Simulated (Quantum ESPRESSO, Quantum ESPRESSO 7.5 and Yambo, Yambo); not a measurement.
**Cu2O (Cuprite): bands and cutoff in G0W0 with Yambo**

What does each rung of G0W0 on Cu2O (Cuprite) cost, and what does it buy?

Method: LDA and many-body steps on it, plane waves, in Quantum ESPRESSO 7.5 and Yambo 5.3.0.

The database entry behind the starting cell differs from later determinations by our own check (0.1 to 0.3 % short, probably kX units), so it need not match the best structure at ambient conditions.

In doubt: a PseudoDojo file used here is known to give poor structures and forces, which bears on pressures, cells, forces and phonons.

### Step 1. The starting structure

Symmetry: Pn-3m, No. 224, cubic system. The conventional cell has a = 4.260 Å, b = 4.260 Å, c = 4.260 Å, α = 90.00°, β = 90.00°, γ = 90.00°. Nearest to Cu lie 2 O at 1.84 Å. O has 4 Cu at 1.84 Å nearest. Farther neighbours and most contacts between anions are not listed.

Coordinates:

```cif
data_structure
_symmetry_space_group_name_H-M 'P 1'
_symmetry_Int_Tables_number 1
_cell_length_a 4.2600
_cell_length_b 4.2600
_cell_length_c 4.2600
_cell_angle_alpha 90.000
_cell_angle_beta 90.000
_cell_angle_gamma 90.000
_cell_volume 77.31
loop_
_atom_site_label
_atom_site_type_symbol
_atom_site_fract_x
_atom_site_fract_y
_atom_site_fract_z
_atom_site_occupancy
Cu1 Cu 0.25000 0.25000 0.25000 1
Cu2 Cu 0.25000 0.75000 0.75000 1
Cu3 Cu 0.75000 0.75000 0.25000 1
Cu4 Cu 0.75000 0.25000 0.75000 1
O5 O 0.00000 0.00000 0.00000 1
O6 O 0.50000 0.50000 0.50000 1
```

The cell and positions come from the Crystallography Open Database and are kept as given unless a step says otherwise.

### Step 2. Empty states on the mesh, 4×4×4 mesh, 366 bands

This step: Quantum ESPRESSO 7.5; DFT, LDA, plane waves, norm-conserving pseudopotentials.

The sums over transitions need many empty states on a uniform mesh; this step solves for them.

The input, pw.in:

```
&control
  calculation = 'nscf'
  prefix = 'x'
  outdir = 'o'
  pseudo_dir = 'pseudo'
/
&system
  ibrav = 0
  nat = 6
  ntyp = 2
  ecutwfc = 76.0
  nbnd = 366
  force_symmorphic = .true.
/
&electrons
  conv_thr = 1e-9
  electron_maxstep = 80
  diago_full_acc = .true.
  diago_thr_init = 5e-6
/
ATOMIC_SPECIES
  Cu 63.546 Cu.upf
  O 15.999 O.upf
CELL_PARAMETERS angstrom
  4.2600000000 0.0000000000 0.0000000000
  0.0000000000 4.2600000000 0.0000000000
  0.0000000000 0.0000000000 4.2600000000
ATOMIC_POSITIONS crystal
  Cu 0.2500000000 0.2500000000 0.2500000000
  Cu 0.2500000000 0.7500000000 0.7500000000
  Cu 0.7500000000 0.7500000000 0.2500000000
  Cu 0.7500000000 0.2500000000 0.7500000000
  O 0.0000000000 0.0000000000 0.0000000000
  O 0.5000000000 0.5000000000 0.5000000000
K_POINTS automatic
  4 4 4 0 0 0
```

Command:

```
$ OMP_NUM_THREADS=1 mpirun -n 8 pw.x -nk 4 -in pw.in > pw.out
```

Log:

```text
Program PWSCF v.7.5 starts

     This program is part of the open-source Quantum ESPRESSO suite
     for quantum simulation of materials; please cite
         "P. Giannozzi et al., J. Phys.:Condens. Matter 21 395502 (2009);
         "P. Giannozzi et al., J. Phys.:Condens. Matter 29 465901 (2017);
         "P. Giannozzi et al., J. Chem. Phys. 152 154105 (2020);
     in publications or presentations arising from this work. More details at

     Atomic positions and unit cell read from directory:
     o/x.save/

     Message from routine setup:
[...]
38.2957  38.2957  38.3545  38.3545  38.6197  38.6197  41.9026  41.9026
     [... 34 further rows ...]
   147.5674 147.5674 147.7335 147.7335 148.0315 148.0315 148.9934 148.9934
   149.3288 149.3288 149.9315 149.9315 150.3369 150.3369

          k = 0.0000 0.2500 0.2500 (  5866 PWs)   bands (ev):

     [... further k-points ...]

     highest occupied, lowest unoccupied level (ev):    10.9200   11.4279

     XML data file, pseudopotentials, collected wavefunctions

=------------------------------------------------------------------------------=
   JOB DONE.
=------------------------------------------------------------------------------=
```

The job ended after 54 s (8 MPI ranks of Arm Neoverse V1, shared host; peak memory 1.2 GiB).

This step gave:

```yaml
gap: 0.5079 eV
k_of_the_valence_top: 0, 0, 0
k_of_the_conduction_bottom: 0, 0, 0
least_direct_gap: 0.5079 eV
k_points_computed: 10
lowest_point_of_the_top_converged_band_above_the_valence_top: 139.4170 eV
```

On this mesh the gap is 0.508 eV.

The density comes from a self-consistent run that is not shown.

### Step 3. Conversion and set-up

This step: Yambo 5.3.0; conversion and set-up on LDA, plane waves, norm-conserving pseudopotentials.

The states are converted to the many-body program's format and the q mesh is built.

Command:

```
$ (cd o/x.save; p2y > p2y.log; mv SAVE ../..); yambo > setup.log
```

Log:

```text
 Yambo, version 5.3.0

 [02] CORE Variables Setup
 =========================

  [02.01] Unit cells
  ==================

  Cell kind             :  CUB
  Atoms in the cell     :  Cu  O
  number of Cu atoms    :   4
  number of O  atoms    :  2

  List of atomic masses
  Mass of Cu    :  63.54600
  Mass of O     :  15.99900

  List of atomic coordinates    : [cc]
  Cu1       :  2.012558  2.012558  2.012558  order 1
  Cu2       :  2.012558  6.037675  6.037675  order 2
  Cu3       :  6.037675  6.037675  2.012558  order 3
  Cu4       :  6.037675  2.012558  6.037675  order 4
[...]
IBZ Q-points                                      :  10
 BZ  Q-points                                      :   64

 K/Q-points units:
 rlu = crystal or reduced units; cc = cartesian coordinates; iku = interal k-units

 Q [ 1]         [rlu]:  0.000000  0.000000  0.000000
 Q [ 2]         [rlu]:  0.000000  0.000000  0.250000
 Q [ 3]         [rlu]:  0.000000  0.000000 -0.500000
[...]
Q [ 8]         [rlu]:  0.250000  0.250000 -0.500000
 Q [ 9]         [rlu]:  0.250000 -0.500000 -0.500000
 Q [10]         [rlu]: -0.500000 -0.500000 -0.500000

  [03.01] X indexes
  =================

   [03.01.01] Sigma indexes
   ========================

 [06] Game Over & Game summary
```

### Step 4. 84 bands, 68 eV

G0W0 replaces the xc potential by the self-energy, built once from these orbitals. Only a window of levels is corrected, while the sums run over the empty bands that the input names.

This step: G0W0 on LDA, plane waves, norm-conserving pseudopotentials.

The input, gw1.in:

```
HF_and_locXC
gw0
dyson
ppa
em1d
rim_cut
RandQpts= 1000000
RandGvec= 1 RL
EXXRLvcs= 76 Ry
VXCRLvcs= 304 Ry
Chimod= "HARTREE"
% BndsRnXp
 1 | 84 |
%
NGsBlkXp= 5 Ry
% LongDrXp
 1 | 1 | 1 |
%
% GbndRnge
 1 | 84 |
%
DysSolver= "n"
ExtendOut
PPAPntXp= 27.21138 eV
% QPkrange
 1 | 1 | 43 | 46 |
%
```

Command:

```
$ OMP_NUM_THREADS=1 mpirun -n 8 yambo -F gw1.in -J gw1 -C gw1 > gw1.log
```

Log:

```text
 Yambo, version 5.3.0

 [02] CORE Variables Setup
 =========================

  [... cell, symmetries and grids as in the set-up ...]

  [02.05] Energies & Occupations
  ==============================

  [X] === General ===
  [X] Electronic Temperature                        :  0.000000  0.000000 [eV K]
  [X] Bosonic    Temperature                        :  0.000000  0.000000 [eV K]
  [X] Finite Temperature mode                       : no
  [X] El. density                                   :  0.11383E+25 [cm-3]
  [X] Fermi Level                                   :  10.91996 [eV]

  [X] === Gaps and Widths ===
  [X] Conduction Band Min                           :  0.507931 [eV]
  [X] Valence Band Max                              :  0.000000 [eV]
  [X] Filled Bands                                  :   44
  [X] Empty Bands                                   :    45   366
  [X] Direct Gap                                    :  0.507931 [eV]
  [X] Direct Gap localized at k                     :  1
  [X] Indirect Gap                                  :  0.507931 [eV]
  [X] Indirect Gap between kpts                     :  1  1
  [X] Last valence band width                       :  0.668997 [eV]
  [X] 1st conduction band width                     :  1.887473 [eV]

 [03] Transferred momenta grid and indexing
 ==========================================

 IBZ Q-points                                      :  10
 BZ  Q-points                                      :   64

 K/Q-points units:
 rlu = crystal or reduced units; cc = cartesian coordinates; iku = interal k-units

 Q [ 1]         [rlu]:  0.000000  0.000000  0.000000
 Q [ 2]         [rlu]:  0.000000  0.000000  0.250000
 Q [ 3]         [rlu]:  0.000000  0.000000 -0.500000
 Q [ 4]         [rlu]:  0.000000  0.250000  0.250000
 Q [ 5]         [rlu]:  0.000000  0.250000 -0.500000
 Q [ 6]         [rlu]:  0.000000 -0.500000 -0.500000
 Q [ 7]         [rlu]:  0.250000  0.250000  0.250000
 Q [ 8]         [rlu]:  0.250000  0.250000 -0.500000
 Q [ 9]         [rlu]:  0.250000 -0.500000 -0.500000
 Q [10]         [rlu]: -0.500000 -0.500000 -0.500000

 [04] Coloumb potential Random Integration (RIM)
 ===============================================

  [04.01] RIM initialization
  ==========================

  * Diagonal components only detected *

  8 x (sBL volume)        :  0.059433 [a.u.]
  sBZ random points       :  1000000
  Points outside the sBZ  :   7992674
  RL volume               :  0.475460 [a.u.]
  Integrated volume       :  0.475896 [a.u.]

  [04.02] RIM integrals
  =====================

  Gamma point sphere radius             :  0.070788 [a.u.]
  Points outside the sphere             :   799758
  [Int_sBZ(q=0) 1/q^2]*(Vol_sBZ)^(-1/3) =:  7.677921
                                 should be <:  7.795600

  Summary of Coulomb integrals for non-metallic bands |Q|[au] RIM/Bare

  Q [1] 0.100000E-4 0.984904 * Q [2] 0.195124 1.050352
  Q [4] 0.275947 1.049366 * Q [7] 0.337965 1.034451
  Q [3] 0.390249 1.019613 * Q [5] 0.436311 1.017741
  Q [8] 0.477955 1.015471 * Q [6] 0.551895 1.012059
  Q [9] 0.585373 1.010860 * Q [10] 0.675930 1.008585

 [05] Dipoles
 ============

  [05.01] Setup: observables and procedures
  =========================================

  [WARNING] [x,Vnl] slows the Dipoles computation. To neglect it rename the ns.kb_pp file

 [06] Dynamic Dielectric Matrix (PPA)
 ====================================

 [SLK-Inversion]  Pools        :  2
 [SLK-Inversion]  BLACS grid   :  2  2

 [WR./gw1//ndb.pp]---------------------------------------------------------------
  Brillouin Zone Q/K grids (IBZ/BZ)                :   10   64   10   64
  RL vectors                                       :   7153 [WF]
  Coulomb cutoff potential                         : none
  Electronic Temperature                           :  0.000000 [K]
  Bosonic    Temperature                           :  0.000000 [K]
  PPA    diel. fun.  energies                      : Slater exchange(X)+Perdew & Wang(C)
  wavefunctions                                    : Slater exchange(X)+Perdew & Wang(C)
  Global Gauge                                     : length
  X matrix size                                    :  123
  X band range                                     :    1   84
  X e/h energy range                               : -1.000000 -1.000000 [eV]
  X Time ordering                                  : R
  X Hxc Kernel                                     : HARTREE
  X Drude frequency                                :  0.000000  0.000000
  X poles                                          :  100.0000 [o/o]
  RL vectors in the sum                            :   7153
  [r,Vnl] included                                 : yes
  Field direction                                  :  0.577350E-5  0.577350E-5  0.577350E-5
  BZ energy Double Grid                            : no
  BZ energy DbGd points                            : 0
  BZ Q point size factor                           : -1.000000
  X Optical Averaged directions                    : none

 [07] Local Exchange-Correlation + Non-Local Fock
 ================================================

 [VXC] Plane waves :   46753
 [EXS] Plane waves :   5887

 QP @ state[ 1 ] K range:  1  1
 QP @ state[ 1 ] b range:   43   46

 [xc] Functional : Slater exchange(X)+Perdew & Wang(C)
 [xc] LIBXC used to calculate xc functional
  PP Number of Atomic Species                      :  2
  NLCC RL compoments                               :   46753
  PP Number of Atomic Species                      :  2
  NLCC RL compoments                               :   46753

 [xc] E_xc :  -76.19107 [Ha]
      E_xc :  -152.3821 [Ry]

  Local XC kind (lXC) : Slater exchange(X)+Perdew & Wang(C)
  Non-Local XC kind (nlXC) : Hartree-Fock

  Corrections @ K [1] :  [eV]
 <43|nlXC|43> = -35.18527 -0.28159E-17 <43|lXC|43> = -29.28834  0.10031E-15
 <44|nlXC|44> = -35.18525  0.47656E-18 <44|lXC|44> = -29.28834 -0.18882E-15
 <45|nlXC|45> = -25.55016  0.49108E-18 <45|lXC|45> = -27.93615  0.75527E-15
 <46|nlXC|46> = -6.565774  0.22951E-17 <46|lXC|46> = -10.40199  0.000000

 [08] Dyson equation: Newton solver
 ==================================

  [08.01] G0W0 (W PPA)
  ====================

  [  GW  ] Bands range     :    1   84
  [GW/PPA] G damping       :  0.100000 [eV]

  QP @ state[ 1 ] K range:  1  1
  QP @ state[ 1 ] b range:   43   46

   Sc/G bands                                       :    1   84
   Sc/G damping                                     :  0.100000 ev
   Sc bands terminator                              : no
   Sx RL components                                 :   5887

   QP @ state[ 1 ] K range                          :  1  1
   QP @ state[ 1 ] b range                          :   43   46
   GF energies kind                                 : Slater exchange(X)+Perdew & Wang(C)
   GF WF`s kind                                     : Slater exchange(X)+Perdew & Wang(C)
   Xs energies kind                                 : Slater exchange(X)+Perdew & Wang(C)
   Xs WF`s kind                                     : Slater exchange(X)+Perdew & Wang(C)

 [11] Game Over & Game summary
```

This step gave:

```yaml
g0w0_gap_on_the_points_computed: 1.373 eV
starting_gap_on_the_mesh: 0.5079 eV
k_of_the_valence_top: 0, 0, 0
k_of_the_conduction_bottom: 0, 0, 0
least_direct_g0w0_gap_on_the_computed_points: 1.373 eV
z_at_the_valence_top: 0.7228
z_at_the_conduction_bottom: 0.7344
```

The gap on the mesh goes from 0.51 eV to 1.37 eV, a correction of +0.87 eV.

(Continued in part 2 of 2.)

[Paths, hosts, dates, memory and timing lines, banners, echoed tables and standing remarks are left out of the program output.]

[Logs are printed without paths, hosts, clocks, repeated set-up lines and the standing remarks that a program may print on its own settings, such as how far it seeks lower states.]

[Runs of the session that timed out or met a known fault of the program may be left out.]

[Hosts, paths, dates, database ids (printed as entryN), source tags and the programs' standing remarks are cut or masked in the printed files.]
